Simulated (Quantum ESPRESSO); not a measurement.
The system is BN, space group P6_3mc.

```xyz
4
Lattice="2.5240 0.0000 0.0000 -1.2620 2.1858 0.0000 0.0000 0.0000 4.1757" Properties=species:S:1:pos:R:3 pbc="T T T"
B     1.2620    0.7286    4.1744
B     0.0000    1.4572    2.0866
N     1.2620    0.7286    2.6111
N     0.0000    1.4572    0.5232
```

Computed with Quantum ESPRESSO 7.5: DFT LDA, scalar-relativistic, plane waves, PseudoDojo norm-conserving pseudopotentials. Settings: cutoff 92 Ry, 12×12×8 k-mesh, fixed occupations, response threshold 1.00e-18, field response on, q point (0, 0, 0).

**Question.** Predict the high-frequency dielectric tensor.

With one main axis (hexagonal system), two principal values must be equal and the third, along that axis, is free. The principal values of the high-frequency dielectric tensor are 4.47, 4.47 and 4.62.

High-frequency dielectric tensor:

```
4.47 0.00 0.00
0.00 4.47 0.00
0.00 0.00 4.62
```

Wall times in the study that this comes from, which may hold more runs than are used here (LDA, BN, 4 atoms, k-mesh 12×12×8, cutoff 92 Ry), all on 8 MPI ranks of Arm Neoverse V1, shared host:

| program | run | wall time |
| --- | --- | --- |
| Quantum ESPRESSO's pw.x | SCF | 7.5 s |
| Quantum ESPRESSO's ph.x | phonons by linear response | 2.4 min |

Each time is that of one step. Some steps read the files of earlier runs, which need not all be listed here.

[Host names and launcher messages were left out of these logs when they were recorded.]

[Logs are printed without paths, hosts, clocks, repeated set-up lines and the standing remarks that a program may print on its own settings, such as how far it seeks lower states.]

[Hosts, paths, dates, database ids (printed as entryN), source tags and the programs' standing remarks are cut or masked in the printed files.]
